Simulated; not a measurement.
# Mo (Im-3m) as a conductor: channels at the Fermi level

Is Mo (Im-3m) a good ballistic conductor along one low-index direction?

Method: plane-wave DFT, PBE, norm-conserving files; ballistic transport by layer matching (Landauer), zero bias.

## (1) The starting structure

It takes space group Im-3m (No. 229, cubic). The conventional cell has a = 3.147 Å, b = 3.147 Å, c = 3.147 Å, α = 90.00°, β = 90.00°, γ = 90.00°. Mo has 8 Mo at 2.73 Å nearest.

## (2) The bulk crystal

A single point of the primitive cell comes first: the pressure and the density of states show where the cell and the Fermi level stand, and the states by energy give velocity sums over the whole Fermi surface.

Input file input.yaml:

```yaml
crystal:
  lattice:
    - [-1.573415, 1.573415, 1.573415]
    - [1.573415, -1.573415, 1.573415]
    - [1.573415, 1.573415, -1.573415]
  atoms:
    - { symbol: Mo, position: [0.0, 0.0, 0.0] }
hamiltonian:
  xc: pbe
  pseudopotentials: { kind: nc }
scf:
  occupations: { method: fermi_dirac, width: 0.05 }
kpoints:
  mp_grid: { grid: [18, 18, 18] }
output:
  states_by_energy: { minimum_broadening: 0.025 }
  dos: { projected: false, e_range: [-8, 6], de: 0.05 }
  forces: true
  stress: true
```

Launch:

```bash
$ dft run input.yaml --threads 2 --pin off --max-ram 4096MiB --backend cpu --events-out ev --progress --plain --runs-dir out
```

Numbers of over 12 decimals in the logs are rounded to 6 here.

Log:

```text
Engine: dft, aarch64-unknown-linux-gnu
Pseudopotentials: kind: nc
Pseudopotential: Mo, nc, valence charge 14, recommended cutoff 1088.45545 eV (normal), Mo.nc.paw
Functional definition: PBE
  parameter kappa = 0.804
  parameter beta = 0.066725
  exchange = pbe_x(kappa = kappa, mu = beta*pi^2/3)
  correlation = pbe_c(beta = beta)
Crystal: 1 atoms, lattice volume = 15.581 Å³
Basis set: ecut = 1088.45545 eV, 1253 PW (Γ), exchange–correlation on 60×60×60 points (8 copies of the dense FFT grid, shifted against one another)
Bands: 11, of which v1, the nominal top of the filled ones, is band 7 counted from 1 (6 counted from 0)
Symmetry: 48 space group operations
Space group: Im-3m (ITA 229), of the structure as read, at distance tolerance 2.5e-5 Å
k-points: 195 of 5832
Non-local potential: Mo, projectors of the file, l = 0: 2, l = 1: 2, l = 2: 2, l = 3: 1
Initial density: superposition of atomic densities (chi_scale 0.1, normalization cell)
Initial wavefunctions: pseudopotential atomic-orbital guess
Functional: x = pbe(κ = 0.804, μ = 0.219515), c = pbe(β = 0.066725)
SCF iter   1: F=—  HF=-1912.443931 eV  |F-HF|=—  |Δ(HF+E_count)|=         —  Δρ=1.09e-1  dr2=1.73e0  ethr=3.10e-3  ⟨swp⟩=5.2  Hψ=15338  notcnv=0
preconditioner: auto → none  [metal: Δε(μ)=0.031 eV  Ē_g=8.659 eV  σ=0.050 eV  W_gap=0.15  n_scr=0 (ndim 8)  ℏωp=23.0 eV  f_vac=0.000  D(μ)=0.75/eV (n_scr^D=12)]
SCF iter   2: F=—  HF=-1911.852060 eV  |F-HF|=—  |Δ(HF+E_count)|=   5.92e-1  Δρ=3.33e-2  dr2=5.53e-2  ethr=3.10e-3  ⟨swp⟩=3.1  Hψ=6427  notcnv=0  defer=7
SCF iter   3: F=—  HF=-1911.847182 eV  |F-HF|=—  |Δ(HF+E_count)|=   4.88e-3  Δρ=1.30e-2  dr2=7.81e-3  ethr=3.95e-4  ⟨swp⟩=2.0  Hψ=2925  notcnv=0  defer=7
SCF iter   4: F=—  HF=-1911.846961 eV  |F-HF|=—  |Δ(HF+E_count)|=   2.21e-4  Δρ=6.03e-4  dr2=1.51e-5  ethr=5.58e-5  ⟨swp⟩=1.6  Hψ=2336  notcnv=0  defer=7
SCF iter   5: F=—  HF=-1911.846988 eV  |F-HF|=—  |Δ(HF+E_count)|=   2.68e-5  Δρ=1.09e-4  dr2=3.00e-7  ethr=1.08e-7  ⟨swp⟩=3.0  Hψ=3928  notcnv=0  defer=7
SCF iter   6: F=-1911.846988 eV  HF=-1911.846988 eV  |F-HF|=7.25e-9  |Δ(HF+E_count)|=   4.49e-8  Δρ=8.16e-6  dr2=9.82e-9  ethr=7.14e-10  ⟨swp⟩=8.3  Hψ=12760  notcnv=0
SCF 1 converged in 6 iterations: F = -1911.846988 eV  dr2 = 9.82e-9
NSCF: frozen V_eff on 8 k-points
SCF converged after 6 iterations
Free energy (F): -1911.846988 eV
Harris-Foulkes:  -1911.846988 eV  (|F-HF|=7.25e-9)
Internal energy: -1911.842311 eV  (E = F + TS)
E sigma→0 (E₀):  -1911.844649 eV
Entropy (-TS):   -0.004676 eV (-4.676 meV/atom)
Fermi energy:    21.477583 eV
--- Per-component energies (eV) ---
  E_band       = -49.890680
  E_kinetic    = 605.422429
  E_local      = -1079.555186  (includes V_loc(G=0)·N_el)
  E_nonlocal   = 234.439491
  E_hartree    = 240.530430
  E_xc         = -280.700688
  E_vxc        = -291.261135  (∫ρ·V_xc dr)
  E_ewald      = -1631.978787
  E_smearing   = -0.004676  (= −TS)
  E_closure    = 0.000000  (closes the sum)
  Σ components = -1911.846988   (vs F -1911.846988, Δ=0.00e0)
--- Forces (eV/Å), atoms counted from 1 ---
  atom   1  Mo     0.00000000    -0.00000000     0.00000000
  max |Σ_I F_I| component: 1.56e-31 eV/Å
--- Stress (GPa, compression-positive) ---
        3.531065      -0.000000      -0.000000
       -0.000000       3.531065       0.000000
        0.000000      -0.000000       3.531065
  P = ⅓ Tr σ = 3.5311 GPa (35.311 kbar)
--- Band table (eV; the first three rows and the last of 195) ---
  k-point 0: bands = [... 3 lower, -13.0662, 14.2212, 20.0892, 20.0892, 20.0892, 23.1216, 23.1216, 36.1536]
  k-point 1: bands = [... 3 lower, -13.0666, 14.3587, 20.0112, 20.0768, 20.2180, 23.0049, 23.1234, 36.2572]
  k-point 2: bands = [... 3 lower, -13.0676, 14.7510, 19.7945, 20.0218, 20.5992, 22.7479, 23.1340, 36.5061]
  k-point 194: bands = [... 3 lower, -14.0418, 15.9932, 15.9932, 25.4574, 25.4574, 25.4574, 30.5358, 30.5358]
```

It took 2.5 min on 2 threads of Arm Neoverse N1, shared host; peak memory 0.67 GiB; 4.3 min of CPU time.

The column dr2 measures how far the density is from self-consistency, as an energy; F and HF (Harris–Foulkes) agree once it is small.

This step gave:

```
free energy             : -1911.8470 eV
energy at zero smearing : -1911.8446 eV
Fermi energy            : 21.48 eV
pressure                : 3.531 GPa
```

Cut short of the highest computed levels, where the bands run out. Table of density of states by energy, zero at the Fermi level; read off at these points:

energy (eV), density of states (states/eV a cell) and a bar:
```
   -7.250       0.00 
   -7.000       0.03 
   -6.750       0.04 
   -6.500       0.06 #
   -6.250       0.07 #
   -6.000       0.09 #
   -5.750       0.11 #
   -5.500       0.14 ##
   -5.250       0.49 #####
   -5.000       1.00 ###########
   -4.750       1.10 ############
   -4.500       1.27 ##############
   -4.250       1.49 #################
   -4.100       1.55 #################
   -4.000       1.47 ################
   -3.750       1.15 #############
   -3.500       0.48 #####
   -3.250       1.53 #################
   -3.000       2.57 #############################
   -2.750       1.36 ###############
   -2.500       0.98 ###########
   -2.250       0.81 #########
   -2.000       1.09 ############
   -1.750       2.34 ##########################
   -1.700       2.69 ##############################
   -1.500       1.48 ################
   -1.250       0.73 ########
   -1.000       0.58 ######
   -0.750       0.51 ######
   -0.500       0.51 ######
   -0.250       0.51 ######
    0.000       0.58 ######
    0.250       0.85 #########
    0.500       1.01 ###########
    0.750       1.06 ############
    1.000       1.30 ###############
    1.250       1.41 ################
    1.500       1.32 ###############
    1.650       1.74 ###################
    1.750       1.48 #################
    2.000       1.38 ###############
    2.250       1.81 ####################
```

The pressure of 3.5 GPa shows that this functional would expand the cell, by an amount that the stiffness sets; the lattice is kept as given.

## (3) Current along the normal of (100)

The cell is set up so that its first two vectors span the (100) plane. A perfect crystal passes every channel, so the count of right-moving states at the Fermi level is the result. The mesh across the current, 26×26, is finer than the density's, because channels open and close sharply across the zone. Energies from -0.27 to 0.27 eV in steps of 0.036 eV cover the slope of the Fermi function at 300 K, so the program can form a conductance.

System of this step: Mo. The structure is cubic, space group Im-3m (No. 229). Conventional cell: a = 3.147 Å, b = 3.147 Å, c = 3.147 Å, α = 90.00°, β = 90.00°, γ = 90.00°. Mo has 8 Mo at 2.73 Å nearest. built on the (1 0 0) plane.

input.yaml, the sections that differ from step 2:

```yaml
crystal:
  lattice:
    - [3.14683, 0.0, 0.0]
    - [0.0, 3.14683, 0.0]
    - [0.0, 0.0, 3.14683]
  atoms:
    - { symbol: Mo, position: [0.0, 0.0, 0.0] }
    - { symbol: Mo, position: [0.5, 0.5, 0.5] }
kpoints:
  mp_grid: { grid: [13, 13, 13] }
output:
  transmission:
    leads: [[0, 0]]
    kmesh: [26, 26]
    e_range: [-0.27, 0.27]
    de: 0.036
# hamiltonian, scf: as in step 2
```

Log:

```text
[...]
Crystal: 2 atoms, lattice volume = 31.162 Å³
Basis set: ecut = 1088.45545 eV, 2517 PW (Γ)
Bands: 18, of which v1, the nominal top of the filled ones, is band 14 counted from 1 (13 counted from 0)
Symmetry: 96 space group operations
[...]
k-points: 84 of 2197
[...]
SCF iter   1: F=—  HF=-3824.895331 eV  |F-HF|=—  |Δ(HF+E_count)|=         —  Δρ=1.09e-1  dr2=3.50e0  ethr=3.10e-3  ⟨swp⟩=5.8  Hψ=7610  notcnv=0
[...]
SCF iter   6: F=-3823.697961 eV  HF=-3823.697961 eV  |F-HF|=1.48e-10  |Δ(HF+E_count)|=   1.36e-8  Δρ=4.28e-6  dr2=1.11e-9  ethr=2.24e-10  ⟨swp⟩=1.0  Hψ=4241  notcnv=0
SCF 1 converged in 6 iterations: F = -3823.697961 eV  dr2 = 1.11e-9
transmission: 99 of 945 steps passed
transmission: 189 of 945 steps passed
[...]
transmission: 945 of 945 steps passed
SCF converged after 6 iterations
Free energy (F): -3823.697961 eV
[...]
Internal energy: -3823.688702 eV  (E = F + TS)
E sigma→0 (E₀):  -3823.693332 eV
Entropy (-TS):   -0.009259 eV (-4.629 meV/atom)
Fermi energy:    21.485815 eV
[...]
--- Band table (eV; the first three rows and the last of 84) ---
  k-point 0: bands = [... 10 lower, 15.9936, 20.0903, 20.0903, 20.0903, 23.1224, 23.1224, 25.4588, 25.4588]
  k-point 1: bands = [... 10 lower, 16.1090, 20.0811, 20.0811, 20.1480, 22.9449, 23.1839, 25.0779, 25.0779]
  k-point 2: bands = [... 10 lower, 16.4355, 20.0658, 20.0658, 20.3200, 22.4522, 23.3615, 24.2374, 24.2374]
  k-point 83: bands = [... 10 lower, 18.6212, 19.0337, 19.0337, 19.1811, 23.8851, 23.8851, 23.8859, 23.8859]
--- Transmission ---
  basis      : 221 plane waves across, 9 finite elements along
  points     : 105, standing for a mesh of 26 x 26
  filling    : by the input's occupations and mesh, since the crystals that have channels conduct as metals do. If one of these is a semiconductor, that mesh has misplaced its level
  energies   : 16 from -0.270000 to 0.270000 eV about the Fermi level, 0.036000 eV apart; the leads are filled to 0.000000 eV, and channels, transmission and decay are at 0.018000 eV
  crystal 0  : Mo2, at the sites [0, 0], period 3.1468 Å: whole cells are its period
    offset         : up to 0.0000 Å between an atom of the period and one for which it stands
    filled         : 4.6 meV over the level at which it is neutral
    channels       : 1.606509e0 a spin
    conductance    : 1.2681e15 S/m² at 300 K; may be off by some 0.0 % by where its bands' edges are placed, 4.5 % from the k-mesh, 0.1 % from the distance to neutral
    slowest decay  : 0.0103 /Å at (0.5000, 0.1923)
```

Elapsed: 35 min, on 2 threads; peak memory 0.45 GiB.

This step gave:

```yaml
free_energy: -3823.6980 eV
energy_at_zero_smearing: -3823.6933 eV
fermi_energy: 21.49 eV
cell_area: 9.903 Å²
ballistic_conductance_of_the_lead: 1.27e15 S/m²
estimated_errors_of_the_lead_s_conductance: 0, 4.5, 0.1 % (band edges, k-mesh, distance from neutral)
lead_conductance_per_cell: 1.621 G₀
```

Per spin. Table of open channels, zone mean, lead by energy, zero at the Fermi level:

| energy (eV) | open channels, zone mean, lead |
| --- | --- |
| -0.270 | 1.58 |
| -0.234 | 1.59 |
| -0.198 | 1.59 |
| -0.162 | 1.59 |
| -0.126 | 1.61 |
| -0.090 | 1.64 |
| -0.054 | 1.64 |
| -0.018 | 1.60 |
| 0.018 | 1.61 |
| 0.054 | 1.70 |
| 0.090 | 1.68 |
| 0.126 | 1.71 |
| 0.162 | 1.85 |
| 0.198 | 1.92 |
| 0.234 | 1.94 |
| 0.270 | 2.09 |

Open channels over k1 and k2. At -0.0180 eV from the Fermi level (the log's summary may quote the solved energy on the other side of it).

Values, 12 rows by 16 columns, each cell a mean:
```
1.97 1.78 0.46 0.00 0.00 0.85 3.22 3.97 4.00 3.85 2.52 0.14 0.00 0.00 1.06 1.92
0.62 0.38 0.18 0.00 0.00 0.00 1.20 3.06 3.38 2.50 0.46 0.00 0.00 0.00 0.33 0.38
0.00 0.00 0.00 0.00 0.02 0.44 1.40 2.59 2.77 2.25 0.94 0.20 0.00 0.00 0.00 0.00
1.18 0.52 0.00 0.09 0.67 1.52 1.96 2.00 2.00 2.00 1.88 1.18 0.43 0.00 0.14 0.62
3.69 3.09 1.41 1.51 1.72 2.00 3.43 3.69 3.69 3.69 2.78 1.95 1.54 1.44 1.93 3.51
4.00 3.99 3.38 2.97 2.28 2.00 3.69 4.00 4.00 4.00 2.92 2.00 2.64 2.96 3.79 4.00
4.00 3.85 2.81 2.67 2.12 2.00 3.69 4.00 4.00 4.00 2.92 2.00 2.30 2.63 3.31 3.97
2.65 1.91 0.38 0.53 1.25 1.92 2.65 2.77 2.77 2.77 2.36 1.72 0.98 0.38 0.78 2.31
0.38 0.00 0.00 0.00 0.25 1.02 1.75 2.14 2.23 2.02 1.52 0.67 0.09 0.00 0.00 0.00
0.00 0.00 0.00 0.00 0.00 0.11 1.22 2.79 3.00 2.36 0.59 0.02 0.00 0.00 0.00 0.00
1.51 1.17 0.39 0.00 0.00 0.36 1.95 3.61 3.85 3.15 1.23 0.06 0.00 0.00 0.80 1.23
2.00 1.92 0.67 0.00 0.07 1.42 3.64 4.00 4.00 3.99 2.89 0.72 0.00 0.00 1.36 2.00
```
Columns: k1 (b1) from -0.5 to 0.462; rows upwards: k2 (b2) from -0.5 to 0.462.

K parallel (0, 0); listed up to 1.5 Å⁻¹. The Im kz of the slowest decaying states by energy, zero at the Fermi level:

| energy (eV) | decay 1 (Å⁻¹) | decay 2 (Å⁻¹) | decay 3 (Å⁻¹) |
| --- | --- | --- | --- |
| -0.270 | 0.443 | 0.718 | 0.781 |
| -0.234 | 0.444 | 0.723 | 0.774 |
| -0.198 | 0.444 | 0.727 | 0.768 |
| -0.162 | 0.445 | 0.731 | 0.761 |
| -0.126 | 0.446 | 0.735 | 0.754 |
| -0.090 | 0.446 | 0.739 | 0.747 |
| -0.054 | 0.447 | 0.740 | 0.743 |
| -0.018 | 0.448 | 0.733 | 0.747 |
| 0.018 | 0.448 | 0.726 | 0.750 |
| 0.054 | 0.449 | 0.718 | 0.754 |
| 0.090 | 0.449 | 0.711 | 0.757 |
| 0.126 | 0.450 | 0.703 | 0.760 |
| 0.162 | 0.450 | 0.696 | 0.763 |
| 0.198 | 0.450 | 0.688 | 0.766 |
| 0.234 | 0.451 | 0.680 | 0.769 |
| 0.270 | 0.451 | 0.672 | 0.772 |

The program's largest error estimate for it is 4.5 %, from the k-mesh.

By hand: G/A = G0 N/A = 7.748×10⁻⁵ S × 1.621 / 9.903×10⁻²⁰ m² = 1.27×10¹⁵ S/m², with N the thermal mean of the channels per spin.

## (4) Current along the normal of (110)

The cell is set up so that its first two vectors span the (110) plane. A perfect crystal passes every channel, so the count of right-moving states at the Fermi level is the result.

This run holds the same structure in another cell (a 3.147 → 2.725 Å, b 3.147 → 2.725 Å, c 3.147 → 4.450 Å, γ 90.0 → 109.5°).

input.yaml, the sections that differ from step 3:

```yaml
crystal:
  lattice:
    - [2.7252347214, 0.0, 0.0]
    - [-0.9084115738, 2.5693759358, 0.0]
    - [0.0, 0.0, 4.4502896645]
  atoms:
    - { symbol: Mo, position: [0.0, 0.0, 0.0] }
    - { symbol: Mo, position: [0.5, 0.5, 0.5] }
kpoints:
  mp_grid: { grid: [15, 15, 9] }
output:
  transmission:
    leads: [[0, 0]]
    kmesh: [32, 32]
    e_range: [-0.27, 0.27]
    de: 0.036
# hamiltonian, scf: as in step 3
```

Log:

```text
Engine: dft, aarch64-unknown-linux-gnu
Pseudopotentials: kind: nc
Pseudopotential: Mo, nc, valence charge 14, recommended cutoff 1088.45545 eV (normal), Mo.nc.paw
Functional definition: PBE
  parameter kappa = 0.804
  parameter beta = 0.066725
  exchange = pbe_x(kappa = kappa, mu = beta*pi^2/3)
  correlation = pbe_c(beta = beta)
Crystal: 2 atoms, lattice volume = 31.162 Å³
Basis set: ecut = 1088.45545 eV, 2525 PW (Γ)
Bands: 18, of which v1, the nominal top of the filled ones, is band 14 counted from 1 (13 counted from 0)
Symmetry: 16 space group operations
Space group: Im-3m (ITA 229), of the structure as read, at distance tolerance 3.1e-5 Å
k-points: 320 of 2025
Non-local potential: Mo, projectors of the file, l = 0: 2, l = 1: 2, l = 2: 2, l = 3: 1
Initial density: superposition of atomic densities (chi_scale 0.1, normalization cell)
Initial wavefunctions: pseudopotential atomic-orbital guess
Functional: x = pbe(κ = 0.804, μ = 0.219515), c = pbe(β = 0.066725)
SCF iter   1: F=—  HF=-3824.889868 eV  |F-HF|=—  |Δ(HF+E_count)|=         —  Δρ=1.09e-1  dr2=3.47e0  ethr=3.10e-3  ⟨swp⟩=5.9  Hψ=29261  notcnv=0
preconditioner: auto → none  [metal: Δε(μ)=0.000 eV  Ē_g=5.190 eV  σ=0.050 eV  W_gap=0.00  n_scr=6 (ndim 8)  ℏωp=23.0 eV  f_vac=0.000  D(μ)=1.11/eV (n_scr^D=6)  sad-step TF]
SCF iter   2: F=—  HF=-3823.995134 eV  |F-HF|=—  |Δ(HF+E_count)|=   8.95e-1  Δρ=5.90e-2  dr2=9.62e-1  ethr=3.10e-3  ⟨swp⟩=3.6  Hψ=13557  notcnv=0  defer=12
SCF iter   3: F=—  HF=-3823.695551 eV  |F-HF|=—  |Δ(HF+E_count)|=   3.00e-1  Δρ=4.80e-3  dr2=3.02e-3  ethr=3.10e-3  ⟨swp⟩=3.9  Hψ=12114  notcnv=0  defer=12
SCF iter   4: F=—  HF=-3823.696527 eV  |F-HF|=—  |Δ(HF+E_count)|=   9.76e-4  Δρ=4.87e-4  dr2=1.53e-5  ethr=1.08e-5  ⟨swp⟩=2.3  Hψ=11169  notcnv=0  defer=12
SCF iter   5: F=—  HF=-3823.696536 eV  |F-HF|=—  |Δ(HF+E_count)|=   9.21e-6  Δρ=7.34e-5  dr2=9.75e-7  ethr=5.48e-8  ⟨swp⟩=2.3  Hψ=9962  notcnv=0  defer=12
SCF iter   6: F=-3823.696536 eV  HF=-3823.696536 eV  |F-HF|=2.18e-10  |Δ(HF+E_count)|=   3.61e-7  Δρ=8.46e-6  dr2=3.92e-9  ethr=3.57e-10  ⟨swp⟩=6.0  Hψ=23559  notcnv=0
SCF 1 converged in 6 iterations: F = -3823.696536 eV  dr2 = 3.92e-9
transmission: 308 of 3003 steps passed
transmission: 605 of 3003 steps passed
[...]
transmission: 2112 of 3003 steps passed
WARN: the run was ended behind the SCF: a stop after 2266 completed steps of the transmission. The result of record stands; what else was asked for is given out only as far as it was finished by then, or is formed of that. The run will not end as completed
SCF converged after 6 iterations
Free energy (F): -3823.696536 eV
Harris-Foulkes:  -3823.696536 eV  (|F-HF|=2.18e-10)
Internal energy: -3823.686235 eV  (E = F + TS)
E sigma→0 (E₀):  -3823.691386 eV
Entropy (-TS):   -0.010301 eV (-5.150 meV/atom)
Fermi energy:    21.442607 eV
--- Per-component energies (eV) ---
  E_band       = -99.788287
  E_kinetic    = 1210.832107
  E_local      = -2159.120043  (includes V_loc(G=0)·N_el)
  E_nonlocal   = 468.901747
  E_hartree    = 481.060762
  E_xc         = -561.403234
  E_vxc        = -582.523657  (∫ρ·V_xc dr)
  E_ewald      = -3263.957574
  E_smearing   = -0.010301  (= −TS)
  E_closure    = 0.000000  (closes the sum)
  Σ components = -3823.696536   (vs F -3823.696536, Δ=0.00e0)
--- Band table (eV; the first three rows and the last of 320) ---
  k-point 0: bands = [... 10 lower, 18.0446, 20.0870, 20.0889, 20.0924, 23.0896, 23.1208, 23.1218, 23.1556]
  k-point 1: bands = [... 10 lower, 18.0948, 20.0143, 20.0763, 20.2158, 22.5866, 23.0051, 23.1226, 23.2628]
  k-point 2: bands = [... 10 lower, 18.2423, 19.7975, 20.0209, 20.5970, 21.7083, 22.7484, 23.1332, 23.1485]
  k-point 319: bands = [... 10 lower, 17.6903, 18.5625, 20.1650, 21.2587, 21.6336, 22.0502, 25.6306, 25.7686]
Error: SIGTERM received: cancelled by the caller after 2266 completed steps of the transmission, in an analysis behind the self-consistent cycle: that cycle's result was reported, and what else the deck asks for behind it is given out only as far as it was finished by then, or is formed of that: a resume of the run directory makes the rest
```

The job ended after 31 min (2 threads; peak memory 0.6 GiB).

The run was cut off at the time limit after its SCF cycle had converged; no result of it is taken.

The program's message: “Error: SIGTERM received: cancelled by the caller after 2266 completed steps of the transmission, in an analysis behind the self-consistent cycle: that cycle's result was reported, and what else the de …”

(Part 1 of 2 ends here.)

[Logs are printed without paths, hosts, clocks, repeated set-up lines and the standing remarks that a program may print on its own settings, such as how far it seeks lower states.]

[Hosts, paths, dates, database ids (printed as entryN), source tags and the programs' standing remarks are cut or masked in the printed files.]
